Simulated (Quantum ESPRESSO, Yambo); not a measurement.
Planning a run of Yambo 5.3.0 on CdS (Hawleyite). The input:

```
HF_and_locXC
gw0
dyson
ppa
em1d
rim_cut
RandQpts= 1000000
RandGvec= 1 RL
EXXRLvcs= 94 Ry
VXCRLvcs= 376 Ry
Chimod= "HARTREE"
% BndsRnXp
 1 | 139 |
%
NGsBlkXp= 13 Ry
% LongDrXp
 1 | 1 | 1 |
%
% GbndRnge
 1 | 55 |
%
DysSolver= "n"
ExtendOut
PPAPntXp= 27.21138 eV
% QPkrange
 1 | 1 | 12 | 15 |
%
GTermKind= "BG"
GTermEn= 40.81708 eV
```

```sh
OMP_NUM_THREADS=1 mpirun -n 4 yambo -F gw4.in -J gw4,gw1_W -C gw4 > gw4.log
```

The stored states that it reads are on a 4×4×4 mesh. The structure is cubic, space group F-43m (No. 216). Conventional cell: a = 5.916 Å, b = 5.916 Å, c = 5.916 Å, α = 90.00°, β = 90.00°, γ = 90.00°. Cd has 4 S at 2.56 Å nearest. S has 4 Cd at 2.56 Å nearest. Farther neighbours and most contacts between anions are not listed.

Q: Estimate wall time and host memory on 4 MPI ranks of Arm Neoverse V1, shared host.

It took 19 s; on shared hardware allow 9.7 s to 39 s. Peak host memory was 1.7 GiB.

The screening grows as filled bands × empty bands × pairs of k points, times the square of the screening basis for the matrix.

[Paths, hosts, dates, memory and timing lines, banners, echoed tables and standing remarks are left out of the program output.]

[Logs are printed without paths, hosts, clocks, repeated set-up lines and the standing remarks that a program may print on its own settings, such as how far it seeks lower states.]

[Runs of the session that timed out or met a known fault of the program may be left out.]

[Hosts, paths, dates, database ids (printed as entryN), source tags and the programs' standing remarks are cut or masked in the printed files.]

[This study's Quantum ESPRESSO runs used version 7.5.]
